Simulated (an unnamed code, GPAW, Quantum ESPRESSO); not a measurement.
# Monolayer T-VSe2: surface electronic structure, part 2 of 8

How far below the vacuum do the levels of monolayer T-VSe2 lie, and where along the normal do they sit? The plain 1×1 cell leaves out the charge-density wave that the real sheet forms.

unnamed code, Quantum ESPRESSO 7.5 and GPAW 26.7.0; DFT, LDA, plane-wave PAW, default files, scalar-relativistic (the session's first sound run).

So far, work function, upper face (eV): step 3 (relaxing the atoms) 5.30.

## 4. Layer-resolved bands, DOS and potential

The main run: bands along the zone's path, the projected DOS and the planar potential.

Input file input.yaml:

```yaml
crystal:
  lattice:
    - [3.3550000002, 0.0, 0.0]
    - [-1.6775000001, 2.9055152298, 0.0]
    - [0.0, 0.0, 18.067]
  atoms:
    - { symbol: Se, position: [0.3333333333, 0.6666666667, 0.5838659681] }
    - { symbol: V, position: [0.0, 0.0, 0.5], spin: 2.0 }
    - { symbol: Se, position: [0.6666666667, 0.3333333333, 0.4161340319] }
magnetization:
  spin_polarized: true
kpoints:
  mp_grid: { grid: [12, 12, 1] }
scf:
  occupations: { method: fermi_dirac, width: 0.02 }
  n_extra_bands: 8
hamiltonian:
  xc: lda
  pseudopotentials: { kind: paw }
output:
  forces: true
  write_potential: true
  volumetric_format: []
  efg: { contact_densities: true }
  dos:
    projected: true
    de: 0.05
    e_range: [-30, 12]
    method: { smearing: { sigma: 0.12, scheme: gaussian } }
  eigenstates:
    kpoints:
      - [0.33333333, 0.33333333, 0.0]
      - [0.31666667, 0.31666667, 0.0]
      - [0.3, 0.3, 0.0]
      - [0.28333333, 0.28333333, 0.0]
      - [0.26666667, 0.26666667, 0.0]
      - [0.25, 0.25, 0.0]
      # [... 40 more points ...]
      - [0.36666667, 0.26666667, 0.0]
      - [0.35, 0.3, 0.0]
    e_range: [-8.0, 6.0]
    unfold:
      supercell_matrix: [[1, 0, 0], [0, 1, 0], [0, 0, 1]]
      layers:
        axis: 3
        edges: [0.194736, 0.4371, 0.46679, 0.53321, 0.562899, 0.805264]
```

Launch:

```console
$ dft run input.yaml --threads 4 --pin off --max-ram 12288MiB --backend cpu --events-out ev --progress --plain --runs-dir out
```

Numbers of over 12 decimals in the logs are rounded to 6 here.

The log of the run:

```text
[...]
Crystal: 3 atoms, lattice volume = 176.117 Å³
Basis set: ecut = 420 eV, 3493 PW (Γ)
Bands: 31, of which v1, the nominal top of the filled ones, is band 23 counted from 1 (22 counted from 0)
Symmetry: 12 space group operations
[...]
k-points: 19 of 144
[...]
Starting moments: Σ|m| = 2 μB on 1 of 3 sites
[...]
SCF iter   1: F=—  HF=-13630.108848 eV  |F-HF|=—  |Δ(HF+E_count)|=         —  Δρ=4.70e-2 (↑4.70e-2 ↓2.48e-2)  dr2=1.98e0  dr2_m=1.88e0  M=0.272 μB ∫|m|=0.391 μB  β_m=0.30  ethr=3.10e-3  ⟨swp⟩=8.7  Hψ=5838  notcnv=0
[...]
SCF iter   2: F=—  HF=-13628.846715 eV  |F-HF|=—  |Δ(HF+E_count)|=    1.26e0  Δρ=1.98e-2 (↑1.98e-2 ↓1.94e-2)  dr2=5.59e-1  dr2_m=5.56e-1  M=0.517 μB ∫|m|=0.659 μB  β_m=0.42  ethr=3.10e-3  ⟨swp⟩=2.5  Hψ=1921  notcnv=0  defer=141
[...]
spin=Collinear: LDOS preconditioning applied to the charge; magnetization (m = ρ↑ − ρ↓) channel mixes plain (no charge-response kernel on spin).
SCF iter   3: F=—  HF=-13628.761562 eV  |F-HF|=—  |Δ(HF+E_count)|=         —  Δρ=1.07e-2 (↑6.54e-3 ↓1.07e-2)  dr2=1.35e-1  dr2_m=1.11e-1  M=0.522 μB ∫|m|=0.679 μB  β_m=0.42  ethr=1.24e-3  ⟨swp⟩=2.0  Hψ=1558  notcnv=0  defer=146
[...]
SCF iter  15: F=-13628.926291 eV  HF=-13628.926291 eV  |F-HF|=4.73e-11  |Δ(HF+E_count)|=   2.05e-9  Δρ=7.62e-8 (↑4.05e-8 ↓7.62e-8)  dr2=4.25e-11  dr2_m=5.64e-13  M=0.240 μB ∫|m|=0.322 μB  ethr=1.00e-12  ⟨swp⟩=5.6  Hψ=5407  notcnv=0
SCF 1 converged in 15 iterations: F = -13628.926291 eV  dr2 = 4.25e-11
[...]
SCF converged after 15 iterations
Magnetization: 0.2402 μB (22.6201 up, 22.3799 down)
Absolute magnetization: 0.3203 μB (∫|ρ↑−ρ↓|, with the PAW one-centre terms)
[...]
Per-site moments (μB) at R_I (Å): [(-0.012959, 1.014436), (0.231673, 1.014436), (-0.012959, 1.014436)]
Free energy (F): -13628.926291 eV
[...]
Internal energy: -13628.923137 eV  (E = F + TS)
E sigma→0 (E₀):  -13628.924714 eV
Entropy (-TS):   -0.003154 eV (-1.051 meV/atom)
Fermi energy:    0.007794 eV
[...]
--- Forces (eV/Å), atoms counted from 1 ---
  atom   1  Se     0.00000000    -0.00000000     0.06270996
  atom   2  V      0.00000000    -0.00000000     0.00000000
  atom   3  Se     0.00000000     0.00000000    -0.06270996
  max |Σ_I F_I| component: 1.05e-30 eV/Å
[...]
atom   1  Se V_zz =   -12.100955   η = 0.0000   by run symmetry: allowed
[...]
atom   2  V  V_zz =    -5.267935   η = 0.0000   by run symmetry: allowed
[...]
atom   3  Se V_zz =   -12.100955   η = 0.0000   by run symmetry: allowed
[...]
--- Band table (eV; the first three rows and the last of 38) ---
  k-point 0 ↑: bands = [... 19 lower, -1.7973, -0.2189, -0.2189, 0.0931, 0.8391, 0.8391, 3.4886, 3.4886, ... 4 higher]
  k-point 1 ↑: bands = [... 19 lower, -1.4995, -0.6310, -0.4398, -0.0216, 0.8281, 0.9857, 2.9970, 3.3862, ... 4 higher]
  k-point 2 ↑: bands = [... 19 lower, -1.8296, -1.1727, -0.8195, -0.1561, 0.8917, 1.1385, 2.2911, 3.2048, ... 4 higher]
  k-point 18 ↓: bands = [... 19 lower, -3.1628, -2.5782, -2.5782, 0.7807, 1.0059, 1.0059, 2.6200, 2.6200, ... 4 higher]
```

It took 9 s on 4 threads of Intel Xeon Platinum 8488C (Sapphire Rapids), shared host; peak memory 0.69 GiB.

This step gave:

| Property | Result |
| --- | --- |
| free energy | -13628.9263 eV |
| energy at zero smearing | -13628.9247 eV |
| smearing term TS | 0.003154 eV |
| Fermi energy | 0.007794 eV |
| magnetization | 0.2402 μB |
| absolute magnetization | 0.3203 μB |
| site moments | -0.01296, 0.2317, -0.01296 μB |
| share of occupied states in no projected shell | 0.0106 of the occupied states in the window |
| DOS at the Fermi level | 2.483 states/eV/cell |
| work function, upper face | 5.359 eV |
| work function, lower face | 5.359 eV |

A(k,E), total, spin up over k along the path and E. Zero: Fermi level.

Ten even steps from '_' (0.0 eV⁻¹) to '@' (5.1 eV⁻¹), each cell a mean:
```
##::________--****--..______..--______--::________----__--##
__::----::--::__________________----::______________..----__
____________________________________________________________
....::--------++++++==--::::--==**++**++==--------------::..
@@@@##**==--==::::::--======--::::......----==--======++##@@
____..::----::::::::::--==--::..__________________..----..__
____________..::::::--****##++--------....______::::________
______________..--==++______--====::..::--==++++..__________
__________::--::::**::______::**==++**--::::--::::__________
______..--....----....------....::____----______::--________
__..==::__::**--::............::++==--....--======++++::..__
**##==--++++..::::..--++**++==..__::__..----====----==++##**
--====##==__....__::..______..--__..::__..----======++====--
____--....==::::--..____________::::::----____________::..__
..::____..++**==__________________::++==::______________::..
%%**++****..__..--::__________..----..--::--------------==##
__..::..__________::----::----::________::..__________::--__
__________________________________________::::..::----..____
______________________________________________....__________
____________________________________________________________
____________________________________________________________
____________________________________________________________
```
Columns: k along the path (Å⁻¹) from 0 to 2.95; rows upwards: E (eV) from -7.7 to 2.75.

A(k,E), total, spin dn over k along the path and E. Zero: Fermi level.

Ten even steps from '_' (0.0 eV⁻¹) to '@' (4.6 eV⁻¹), each cell a mean:
```
%%--________--##==--__________--::__::--..________::==--==%%
__..==------::__________________::--..________________....__
__________________________________________........__________
##****##********%%##**==::--**######%%####**==--==****%%%%##
++==**++==::::..____::==**==::..__________..::::::::::--++++
________::--==========**@@**==----..______________--==..____
__________________..==##--**++--..----====--::::==..________
______________::====--______::--====::....::----____________
__________::--::==**--______::**==++**----------::__________
______..--::..==--....--==--..__::____----..____..::________
__..==::__--++==--======**++==--++==--==----==++++++++--..__
****==++##++__--::__::==::==--____--____..--==--====++++****
======++==__::..__--..______..--....::__..--==------==++====
__..--__..==::::--______________--::..==::____________::..__
::--____..####++__________________::**==::______________--::
@@********..__..--::__________::==::__==--==--------==--++@@
__..::____________..--==--==--::________--::__________----__
__________________________________________::--::------..____
______________________________________________..____________
____________________________________________________________
____________________________________________________________
____________________________________________________________
```
Columns: k along the path (Å⁻¹) from 0 to 2.95; rows upwards: E (eV) from -7.7 to 2.75.

A(k,E), top over k along the path and E. Zero: Fermi level.

Ten even steps from '_' (0.00 eV⁻¹) to '@' (2.49 eV⁻¹), each cell a mean:
```
==..________::++==--..______..::..__..::..________::::..::==
__..::::::::..__________________::::..________________....__
____________________________________________________________
....__......::--==++++==::==++++++==--::..______________....
....::::....::..__..::++##++::..______________________......
________________......::::::....__________________....______
____________________..::__..::............______::..________
______________::==--::______::::--::......::----____________
__________::==::--**--______::**++**##----------::__________
______..==::..----....--==--..__::____==--..____::--________
__..==::__::++--::......::......==--::::::--++++++****--..__
****====**++__::..__::::::::::____::____::::--------++++##**
**++==**==__::..__::..______..::__..::__..----------==++++**
__..--....==::..::______________::::::==::____________::..__
::--____..****==__________________::++==--______________--::
@@##****##..__..--::__________..--::..==--++==++====++==++@@
__::::..__________..----------::________--..__________----__
__________________________________________::--::--====..____
______________________________________________....__________
____________________________________________________________
____________________________________________________________
____________________________________________________________
```
Columns: k along the path (Å⁻¹) from 0 to 2.95; rows upwards: E (eV) from -7.7 to 2.75.

A(k,E), middle over k along the path and E. Zero: Fermi level.

Ten even steps from '0' (0.0 eV⁻¹) to '9' (5.7 eV⁻¹), each cell a mean:
```
720000254200000210131000023148
023323200000000023200000000220
000000000000000000000001000000
555666555421002355777654576765
988643321111011111012354544679
001234333334643210000000023200
000000011137675223322111210000
000000001230002332111232000000
000000001210000211211100000000
000010021000000000001000000000
001101321222322232211111122100
432122011124343001001222222244
001220000210001200000222222100
000002012000000021011000000000
000002420000000001310000000010
222220012100000121011100001112
000000000122222100001000000000
000000000000000000000000011000
000000000000000000000000000000
000000000000000000000000000000
000000000000000000000000000000
000000000000000000000000000000
```
Columns: k along the path (Å⁻¹) from 0 to 2.95; rows upwards: E (eV) from -7.7 to 2.75.

Peaks of A(k,E) at the labelled points: for each region the eleven nearest the zero at most, each over 6 % of that point's highest, and the highest may be left out; weight and spread sum the levels within three half widths or 0.3 eV, so near peaks share levels. Peaks of the spectral function, the first 40 of 76 rows:

```tsv
point	weight on	E (eV)	A (1/eV)	weight near the peak	rms spread of levels (eV)
K	total	-4.56	34.55	6	0.016
K	total	-3.18	12.76	2	0.006
K	total	-2.6	21.72	4	0.021
K	total	0.54	7.23	4	0.114
K	total	0.8	17.9	6	0.156
K	total	1	13.97	5	0.098
K	total	2.5	14.88	4	0.056
K	total	2.6	14.6	4	0.056
K	top	-4.56	9.713	1.691	0.016
K	top	-3.18	4.847	0.766	0.006
K	top	-2.6	5.208	0.956	0.021
K	top	0.82	1.178	0.368	0.125
K	top	1	1.104	0.346	0.095
K	top	2.5	2.024	0.541	0.056
K	top	2.6	1.96	0.541	0.056
K	middle	-4.56	6.263	1.079	0.016
K	middle	-2.6	7.841	1.451	0.021
K	middle	0.54	5.506	3.005	0.115
K	middle	0.8	13.34	4.487	0.156
K	middle	1	10.34	3.722	0.098
K	middle	2.5	8.932	2.408	0.056
K	middle	2.6	8.816	2.408	0.056
Γ	total	-2.5	16.55	4	0.04
Γ	total	-2.44	16.58	4	0.04
Γ	total	-1.8	12.81	2	0
Γ	total	-0.22	13.58	4	0.103
Γ	total	-0.02	14.88	5	0.124
Γ	total	0.08	9.625	4	0.129
Γ	total	0.3	7.32	2	0.105
Γ	total	0.82	25.02	4	0.005
Γ	top	-5.16	2.694	0.479	0.017
Γ	top	-2.5	2.073	0.502	0.04
Γ	top	-2.44	2.118	0.502	0.04
Γ	top	-1.8	3.988	0.628	0
Γ	top	0.08	0.981	0.315	0.125
Γ	top	0.3	0.96	0.257	0.105
Γ	top	0.82	9.189	1.477	0.005
Γ	middle	-5.16	4.372	0.777	0.017
Γ	middle	-2.5	8.959	2.16	0.04
Γ	middle	-2.44	8.869	2.16	0.04
```

The DOS has structure finer than the step of the table below, so its rows give means over 1 eV, whole bins alone (the curve runs from -16.2 to 6.12 eV). Peaks (eV: height): total -12.6: 5.23, -4.6: 4.92, -2.5: 5.06, 1.0: 7.89; Se 4p -4.6: 3.96, -2.5: 2.89, -2.2: 2.45, -1.7: 2.48; V 3d -2.5: 2.00, -0.1: 2.09, 1.0: 5.62, 3.1: 2.45; Se 4s -12.6: 4.75; V 4s -14.2: 0.209, -13.8: 0.200, -13.5: 0.183, 5.8: 0.248.

* holds the states left over by the projection beside any projected weight of its own. DOS against E, zero at the Fermi level; means over each step; values in states/eV/cell:

```tsv
E (eV)	total	Se 4p	V 3d	Se 4s	V 4s	V 4p*
-15	0.0105	1.5e-4	0	0.00658	0.00372	4.3e-6
-14	0.577	0.0192	0.00122	0.397	0.157	0.00174
-13	2.76	0.0678	0.124	2.44	0.109	0.0126
-12	0.652	0.00767	0.0382	0.599	0.00293	0.00270
-11	0	0	0	0	0	0
-10	0	0	0	0	0	0
-9	0	0	0	0	0	0
-8	0	0	0	0	0	0
-7	0	0	0	0	0	0
-6	0.274	0.197	0.0429	0.00334	0.0275	0.00260
-5	2.05	1.58	0.291	0.0542	0.0911	0.0371
-4	1.97	1.42	0.394	0.0593	0.0570	0.0360
-3	3.30	2.09	1.08	0.0594	0.0231	0.0476
-2	2.85	1.98	0.741	0.0556	0.0147	0.0517
-1	1.57	1.06	0.460	0.0142	0.00366	0.0313
0	1.83	0.339	1.44	0.0116	0.00784	0.0333
1	4.15	1.00	3.06	0.00897	0.0354	0.0337
2	1.22	0.425	0.703	0.0340	0.00327	0.0578
3	2.74	1.17	1.39	0.0674	0.0170	0.0923
4	0.0529	0.0266	0.0214	7.6e-4	9.9e-4	0.00318
5	0.550	0.0118	0.00715	0.0130	0.0392	0.479
```

This run's widths, added to any smearing of the DOS itself: Gaussian 0.45 eV, Lorentzian 0.2 eV plus 0.03 an eV of depth. Table of intensity by binding energy, zero at the Fermi level; values in % of the maximum within 13 eV:

```tsv
binding energy (eV)	21.2 eV	40.8 eV	600 eV	1486.7 eV	8047.8 eV
-1	1.77	2.43	1.95	1.21	0.409
0	20.6	53.6	25.7	10.5	2.65
1	48.4	39.5	46.3	32.8	9.46
2	77.6	57.1	74.4	54.5	16.8
3	85.4	78.1	84.2	58.4	17.8
4	57.1	37.8	55.4	41.9	13.9
5	53.6	29.6	51.4	40.3	13.6
6	10.1	6.05	9.97	7.77	2.74
7	1.95	1.36	2.34	1.89	0.930
8	0.979	0.799	1.61	1.40	0.915
9	0.609	0.635	1.65	1.54	1.24
10	0.421	0.685	2.37	2.34	2.14
11	0.310	1.20	5.26	5.37	5.23
12	-	6.65	32.3	33.5	33.4
13	-	15.8	83.0	86.3	86.1
14	-	4.18	25.2	26.2	25.8
15	-	1.00	5.46	5.66	5.53
16	-	0.417	1.99	2.04	1.97
```

Maxima picked by a test of local sharpness, so broad peaks and shoulders can be missing; peaks within 0.45 eV of a curve's cut are left out. Valence peaks, by row:

```tsv
photon energy (eV)	binding energy (eV)	height (% of the maximum within 13 eV)	main shell	its share (%)
21.2	4.55	82.27	Se 4p	92.94
21.2	2.55	100	Se 4p	82.9
21.2	0.3	28.22	Se 4p	50.49
40.8	12.7	19.32	Se 4s	56.15
40.8	4.5	44.95	V 3d	60.66
40.8	2.55	100	V 3d	81.11
40.8	0.25	70.79	V 3d	95.49
600	12.7	96.3	Se 4s	94.77
600	4.55	78.06	Se 4p	82.48
600	2.55	100	Se 4p	69.8
600	0.25	34.75	V 3d	63.88
1487	12.7	100	Se 4s	97.41
1487	4.55	61.13	Se 4p	89.53
1487	2.55	67.54	Se 4p	87.85
8048	12.7	100	Se 4s	99.06
8048	4.55	20.15	Se 4p	77.02
8048	2.55	20.46	Se 4p	82.24
```

From the Fermi level. Planar mean, electrostatic potential against z:

z (Å), planar mean, electrostatic potential (eV) and a bar from the least value:
```
        0       5.36 ##############################
        1       5.36 ##############################
        2       5.36 ##############################
        3       5.36 ##############################
        4       5.36 ##############################
        5       5.33 ##############################
        6       4.79 #############################
        7      -2.74 ############
        8      -5.26 #######
        9      -8.44 
       10      -5.39 #######
       11      -3.20 ###########
       12       4.68 #############################
       13       5.33 ##############################
       14       5.36 ##############################
       15       5.36 ##############################
       16       5.36 ##############################
       17       5.36 ##############################
```

(Continued in part 3 of 8.)

[Logs are printed without paths, hosts, clocks, repeated set-up lines and the standing remarks that a program may print on its own settings, such as how far it seeks lower states.]

[Hosts, paths, dates, database ids (printed as entryN), source tags and the programs' standing remarks are cut or masked in the printed files.]

[Maps of the electrostatic potential energy from the unnamed code leave out the sawtooth potential of an applied field or a dipole correction, so their vacuum need not be flat; work functions include it.]
